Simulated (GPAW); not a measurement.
Records of electronic-structure calculations.

```
O K ELNES/XANES of MgCr2O4 (Fd-3m) from DFT
1.0
     0.00000    4.16440    4.16440
     4.16440    0.00000    4.16440
     4.16440    4.16440    0.00000
Cr Mg O
4 2 8
Direct
  0.12500 0.62500 0.12500
  0.12500 0.12500 0.62500
  0.62500 0.12500 0.12500
  0.12500 0.12500 0.12500
  0.75000 0.75000 0.75000
  0.50000 0.50000 0.50000
  0.88628 0.88628 0.34114
  0.36372 0.90885 0.36372
  0.88628 0.88628 0.88628
  0.90885 0.36372 0.36372
  0.88628 0.34114 0.88628
  0.36372 0.36372 0.90885
  0.34114 0.88628 0.88628
  0.36372 0.36372 0.36372
# method: X-ray absorption from dipole matrix elements to empty bands, plane-wave PAW LDA+U (and 1 further level or step)
# program: GPAW 26.7.0
# settings of one run: Hubbard u Cr: 3 eV, absorber element O, edge K, core hole FCH, cutoff 500 eV, 4×4×4 k-mesh, smearing width 0.02 eV, collinear spin, charge keyword 0 e, hole distance 5.889 Å, k mesh spectrum 5×5×5, empty bands 109, core width tabulated 0.1559 eV, starting moments on Cr, summing to 0 μB
# cost: 5 runs, 25 min in all on 4 MPI ranks of Arm Neoverse V2, shared host (the runs of this entry)
# notes: The holes are only 5.9 Å apart, so the shape is probably not converged with cell size; no larger cell was run here. The mesh is coarse (0.26 Å⁻¹ between points), so small maxima may be mesh ripples. The structure is a published determination, not relaxed.
# absorber and edge: O K, atom 7 of the ground-state input (counted from 1)
# surroundings: 1 Mg at 1.97 Å and 3 Cr at 1.99 Å (distorted tetrahedral, site symmetry 3m)
# highest intensity below 16 eV: 9.7 eV above the zero, height 2.13
# photon energy of the zero (spin-polarised hole, raw): 526.4 eV (LDA puts this hole about 4 eV below PBE, itself good to a few eV)
```

[Logs are printed without paths, hosts, clocks, repeated set-up lines and the standing remarks that a program may print on its own settings, such as how far it seeks lower states.]

[Hosts, paths, dates, database ids (printed as entryN), source tags and the programs' standing remarks are cut or masked in the printed files.]

[Lists of maxima count a maximum above −3 eV only where it reaches 4 % of the highest in the window and stands out from its surroundings by 2 % of it (1.5 % where it reaches 55 %); shoulders and weaker maxima are passed over, and of the rest the first, up to two pre-edge ones and the few strongest are named.]
